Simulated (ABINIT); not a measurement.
**A GW chain in ABINIT: K2Se (Fm-3m)**

How does a plane-wave GW calculation on K2Se (Fm-3m) run from the first input to the gap?

Calculated with ABINIT 10.8.3; LDA and many-body steps on it, plane waves.

Most raw output is cut from this account.

## 1. The starting structure

It takes space group Fm-3m (No. 225, cubic). The conventional cell has a = 7.676 Å, b = 7.676 Å, c = 7.676 Å, α = 90.00°, β = 90.00°, γ = 90.00°. Nearest to K lie 4 Se at 3.32 Å. Nearest to Se lie 8 K at 3.32 Å. Farther neighbours and most contacts between anions are not listed.

As a file:

```cif
data_structure
_symmetry_space_group_name_H-M 'P 1'
_symmetry_Int_Tables_number 1
_cell_length_a 5.4278
_cell_length_b 5.4278
_cell_length_c 5.4278
_cell_angle_alpha 60.000
_cell_angle_beta 60.000
_cell_angle_gamma 60.000
_cell_volume 113.07
loop_
_atom_site_label
_atom_site_type_symbol
_atom_site_fract_x
_atom_site_fract_y
_atom_site_fract_z
_atom_site_occupancy
K1 K 0.25000 0.25000 0.25000 1
K2 K 0.75000 0.75000 0.75000 1
Se3 Se 0.00000 0.00000 0.00000 1
```

The cell and positions come from the Crystallography Open Database and are kept as given unless a step says otherwise.

## 2. Ground state

This step: ABINIT 10.8.3; DFT, LDA, plane waves, norm-conserving pseudopotentials.

The ground-state density comes first.

File run.abi:

```
acell 3*1.0 Angstrom
rprim 
  0.000000000000 3.838000000000 3.838000000000
  3.838000000000 0.000000000000 3.838000000000
  3.838000000000 3.838000000000 0.000000000000
ntypat 2
znucl 19 34
natom 3
typat 1 1 2
xred 
  0.250000000000 0.250000000000 0.250000000000
  0.750000000000 0.750000000000 0.750000000000
  0.000000000000 0.000000000000 0.000000000000
pp_dirpath "pseudos"
pseudos "K.upf, Se.upf"
ecut 48
ngkpt 6 6 6
nshiftk 1
shiftk 0 0 0
kptopt 1
chksymbreak 0
nband 26
occopt 1
tolvrs 1e-10
nstep 60
prtwf 0
optforces 0
optstress 0
indata_prefix "in"
outdata_prefix "out"
tmpdata_prefix "tmp"
```

Launch:

```bash
$ OMP_NUM_THREADS=1 mpirun -n 4 abinit run.abi > log
```

Run time: 58 s. Hardware: 4 MPI ranks of Arm Neoverse V1, shared host; peak memory 0.55 GiB; 3.9 min of CPU time.

Numbers from this step:

```yaml
total_energy: -10923.8419 eV
gap: 1.896 eV
k_of_the_valence_top: 0.5, 0.5, 0
k_of_the_conduction_bottom: 0, 0, 0
least_direct_gap: 2.037 eV
```

The gap is indirect, with the least direct gap 0.14 eV higher.

## 3. Bands along the symmetry lines

The cheap functional maps the bands first; the places of the edges decide which points the dearer methods must see.

File run.abi:

```
acell 3*1.0 Angstrom
rprim 
  0.000000000000 3.838000000000 3.838000000000
  3.838000000000 0.000000000000 3.838000000000
  3.838000000000 3.838000000000 0.000000000000
ntypat 2
znucl 19 34
natom 3
typat 1 1 2
xred 
  0.250000000000 0.250000000000 0.250000000000
  0.750000000000 0.750000000000 0.750000000000
  0.000000000000 0.000000000000 0.000000000000
pp_dirpath "pseudos"
pseudos "K.upf, Se.upf"
ecut 48
iscf -2
irdden 1
kptopt 0
nkpt 50
kpt 
  0.00000000 0.00000000 0.00000000
  0.06250000 0.00000000 0.06250000
  0.12500000 0.00000000 0.12500000
  0.18750000 0.00000000 0.18750000
  0.25000000 0.00000000 0.25000000
  0.31250000 0.00000000 0.31250000
  0.37500000 0.00000000 0.37500000
  0.43750000 0.00000000 0.43750000
  0.50000000 0.00000000 0.50000000
  0.51562500 0.03125000 0.51562500
  0.53125000 0.06250000 0.53125000
  0.54687500 0.09375000 0.54687500
  0.56250000 0.12500000 0.56250000
  0.57812500 0.15625000 0.57812500
  0.59375000 0.18750000 0.59375000
  0.60937500 0.21875000 0.60937500
  0.62500000 0.25000000 0.62500000
  0.37500000 0.37500000 0.75000000
  0.32812500 0.32812500 0.65625000
  0.28125000 0.28125000 0.56250000
  0.23437500 0.23437500 0.46875000
  0.18750000 0.18750000 0.37500000
  0.14062500 0.14062500 0.28125000
  0.09375000 0.09375000 0.18750000
  0.04687500 0.04687500 0.09375000
  0.00000000 0.00000000 0.00000000
  0.06250000 0.06250000 0.06250000
  0.12500000 0.12500000 0.12500000
  0.18750000 0.18750000 0.18750000
  0.25000000 0.25000000 0.25000000
  0.31250000 0.31250000 0.31250000
  0.37500000 0.37500000 0.37500000
  0.43750000 0.43750000 0.43750000
  0.50000000 0.50000000 0.50000000
  0.50000000 0.46875000 0.53125000
  0.50000000 0.43750000 0.56250000
  0.50000000 0.40625000 0.59375000
  0.50000000 0.37500000 0.62500000
  0.50000000 0.34375000 0.65625000
  0.50000000 0.31250000 0.68750000
  0.50000000 0.28125000 0.71875000
  0.50000000 0.25000000 0.75000000
  0.50000000 0.21875000 0.71875000
  0.50000000 0.18750000 0.68750000
  0.50000000 0.15625000 0.65625000
  0.50000000 0.12500000 0.62500000
  0.50000000 0.09375000 0.59375000
  0.50000000 0.06250000 0.56250000
  0.50000000 0.03125000 0.53125000
  0.50000000 0.00000000 0.50000000
istwfk *1
nband 28
nbdbuf 2
tolwfr 1e-08
nstep 40
prtwf 0
prtvol 0
indata_prefix "in"
outdata_prefix "out"
tmpdata_prefix "tmp"
```

Wall time 2 min (4 MPI ranks); peak memory 0.6 GiB; 7.8 min of CPU time.

This step gave:

| Quantity | Value |
| --- | --- |
| gap | 1.896 eV |
| k of the valence top | 0.5, 0, 0.5 |
| k of the conduction bottom | 0, 0, 0 |
| least direct gap | 2.037 eV |

The gap is 1.896 eV, as in the run before at this level.

The electronic bands at the labelled points (eV, zero at the top of the highest filled band):

```csv
point,band 18,band 19,band 20,band 21,band 22,band 23,band 24,band 25
Γ,-10.10,-0.14,-0.14,-0.14,1.90,5.16,5.16,7.16
halfway,-9.99,-0.61,-0.07,-0.07,3.28,4.61,5.58,5.84
X,-9.89,-0.80,0.00,0.00,3.19,4.74,6.21,6.33
halfway,-9.89,-0.75,-0.07,0.00,3.25,4.82,6.17,6.23
U,-9.89,-0.60,-0.24,0.00,3.44,4.94,5.93,6.21
jump to K,-9.89,-0.60,-0.24,0.00,3.44,4.94,5.93,6.21
halfway,-9.98,-0.55,-0.14,-0.07,3.39,4.97,5.18,6.27
Γ,-10.10,-0.14,-0.14,-0.14,1.90,5.16,5.16,7.16
halfway,-10.01,-0.52,-0.09,-0.09,3.00,5.21,5.21,6.00
L,-9.93,-0.70,-0.03,-0.03,4.27,4.51,5.37,5.37
halfway,-9.91,-0.57,-0.24,-0.02,3.83,4.84,5.55,5.69
W,-9.89,-0.42,-0.42,-0.02,3.43,5.34,5.34,6.14
halfway,-9.89,-0.70,-0.13,-0.01,3.30,4.90,5.92,6.41
X,-9.89,-0.80,0.00,0.00,3.19,4.74,6.21,6.33
```

## 4. Empty states on the mesh, 2×2×2 mesh, 103 bands

The sums over transitions need many empty states on a uniform mesh; this step solves for them.

File run.abi:

```
acell 3*1.0 Angstrom
rprim 
  0.000000000000 3.838000000000 3.838000000000
  3.838000000000 0.000000000000 3.838000000000
  3.838000000000 3.838000000000 0.000000000000
ntypat 2
znucl 19 34
natom 3
typat 1 1 2
xred 
  0.250000000000 0.250000000000 0.250000000000
  0.750000000000 0.750000000000 0.750000000000
  0.000000000000 0.000000000000 0.000000000000
pp_dirpath "pseudos"
pseudos "K.upf, Se.upf"
ecut 48
ngkpt 2 2 2
nshiftk 1
shiftk 0 0 0
kptopt 1
chksymbreak 0
iscf -2
irdden 1
istwfk *1
nband 103
nbdbuf 8
tolwfr 1e-09
nstep 60
prtvol 0
indata_prefix "in"
outdata_prefix "out"
tmpdata_prefix "tmp"
```

Launch:

```bash
$ OMP_NUM_THREADS=1 mpirun -n 3 abinit run.abi > log
```

The job ended after 46 s (3 MPI ranks; peak memory 0.36 GiB).

Numbers from this step:

```
gap                                                           : 1.896 eV
k of the valence top                                          : 0.5, 0.5, 0
k of the conduction bottom                                    : 0, 0, 0
least direct gap                                              : 2.037 eV
k points computed                                             : 3
lowest point of the top converged band, above the valence top : 37.98 eV
```

On this mesh the gap is 1.896 eV.

## 5. Screening, 2×2×2 mesh, 95 bands, screening to 106.1 eV

The RPA dielectric matrix is built and inverted for each q.

This step: RPA screening on LDA, plane waves, norm-conserving pseudopotentials.

Edit run.abi of step 4 so:

```diff
@@ -21,10 +21,11 @@
 chksymbreak 0
-iscf -2
-irdden 1
 istwfk *1
-nband 103
-nbdbuf 8
-tolwfr 1e-09
-nstep 60
-prtvol 0
+occopt 1
+irdwfk 1
+optdriver 3
+nband 95
+ecuteps 3.9
+inclvkb 2
+awtr 1
+symchi 1
 indata_prefix "in"
```

Launch:

```bash
$ OMP_NUM_THREADS=1 mpirun -n 4 abinit run.abi > log
```

The job ended after 18 s (4 MPI ranks; peak memory 1.3 GiB; 70 s of CPU time).

This step gave:

* ε∞ with local fields, on this mesh, along the program's q direction: 4.533
* the same without local fields: 5.560
* plasma frequency: 22.63 eV
* plane waves in the screening matrix: 283

Local fields lower ε∞ by 18 %. On a Γ-centred mesh this coarse the value itself is usually too large, while a short band sum pulls it down.

## 6. Self-energy, 2×2×2 mesh, 95 bands, screening to 106.1 eV

The self-energy is evaluated for the states that the input lists, and the levels follow from it, in one-shot runs by the linearised quasiparticle equation.

This step: G0W0 on LDA, plane waves, norm-conserving pseudopotentials.

Edit run.abi of step 5 so:

```diff
@@ -24,8 +24,17 @@
 irdwfk 1
-optdriver 3
+optdriver 4
 nband 95
+gwcalctyp 0
+ecutsigx 48
+symsigma 1
+nkptgw 2
+kptgw 
+  0.5000000000 0.5000000000 0.0000000000
+  0.0000000000 0.0000000000 0.0000000000
+bdgw 
+  20 23
+  19 24
 ecuteps 3.9
-inclvkb 2
-awtr 1
-symchi 1
+irdscr 1
+ppmodel 1
 indata_prefix "in"
```

Wall time 8.7 s (4 MPI ranks); peak memory 1.2 GiB; 34 s of CPU time.

This step gave:

* G0W0 gap on the points computed: 3.103 eV
* starting gap on the mesh: 1.896 eV
* k of the valence top: 0.5, 0.5, 0
* k of the conduction bottom: 0, 0, 0
* Z at the valence top: 0.794
* Z at the conduction bottom: 0.836
* least direct G0W0 gap on the computed points: 3.215 eV

The gap on the mesh goes from 1.90 eV to 3.10 eV, a correction of +1.21 eV.

Limits: finite bands, cutoff and mesh; no spin-orbit coupling; coarse k mesh. v1 is the top filled band, c1 the lowest empty one. Levels before and after the correction, in eV, zero at the valence-band top of each column:

```csv
,conduction bottom,valence top
Kohn-Sham,1.90,0.00
G0W0,3.10,0.00
```

```csv
,level,energy (eV)
Kohn-Sham,(0.5 0.5 0) v2-v1,0.000
Kohn-Sham,(0.5 0.5 0) c1,3.187
Kohn-Sham,(0.5 0.5 0) c2,4.740
Kohn-Sham,Γ v3-v1,-0.141
Kohn-Sham,Γ c1,1.896
Kohn-Sham,Γ c2-c3,5.157
G0W0,(0.5 0.5 0) v2-v1,0.000
G0W0,(0.5 0.5 0) c1,4.254
G0W0,(0.5 0.5 0) c2,6.515
G0W0,Γ v3-v1,-0.112
G0W0,Γ c1,3.103
G0W0,Γ c2-c3,7.194
```

## 7. Where the time went

Times are wall times on the hardware named with each run, good to a factor of about two.

```csv
step,time,share,memory (GiB)
ground state,58 s,23 %,0.55
bands along the symmetry lines,2 min,47 %,0.6
empty states on the mesh,46 s,19 %,0.36
screening,18 s,7 %,1.3
self-energy,8.7 s,4 %,1.2
```

## 8. Summary of results

| Item | Value |
| --- | --- |
| LDA gap | 1.90 eV, indirect |
| G0W0 gap on the mesh | 3.10 eV |
| GW settings | 2×2×2 mesh, 95 bands, screening to 106.1 eV, Godby-Needs plasmon pole |
| known limits | not at the basis limit; no spin-orbit coupling; coarse k mesh |

**Reading.** G0W0 moves the gap on the mesh from 1.90 eV to 3.10 eV (+1.21 eV), with Z of 0.79 and 0.84 at the edges. Local fields lower the RPA ε∞ on this mesh from 5.56 to 4.53; a Γ-centred mesh this coarse tends to raise both, most where the direct gap is narrow, while a short band sum lowers them. Only 2 of the mesh's irreducible points were corrected, so a valley elsewhere could overtake. The dearest step here is «bands along the symmetry lines». Bands and cutoff are finite, so the gap is not at the basis limit. The miss can reach some tenths of an eV and take either sign; the mesh is an error of its own. In the G0W0 run levels were corrected at 2 k points alone, so a gap called «on the mesh» is the least over those, and an edge elsewhere would be missed. The 2×2×2 mesh is coarse for this cell, which bears on the long-range parts of exchange and screening. The many-body steps are scalar-relativistic: spin-orbit coupling is not in them.

[Paths, hosts, dates, memory and timing lines, banners, echoed tables and standing remarks are left out of the program output.]

[Logs are printed without paths, hosts, clocks, repeated set-up lines and the standing remarks that a program may print on its own settings, such as how far it seeks lower states.]

[Runs of the session that timed out or met a known fault of the program may be left out.]

[Hosts, paths, dates, database ids (printed as entryN), source tags and the programs' standing remarks are cut or masked in the printed files.]

[G0W0 gaps are taken among the corrected bands and points alone; a level outside them can change the order at an edge.]

[Where the unnamed code stands beside ABINIT at settings called matched, ABINIT's density can come from a denser mesh and the files from another edition; pairs whose starting gaps differed by over 0.03 eV were left out, so agreement reads better than it is.]
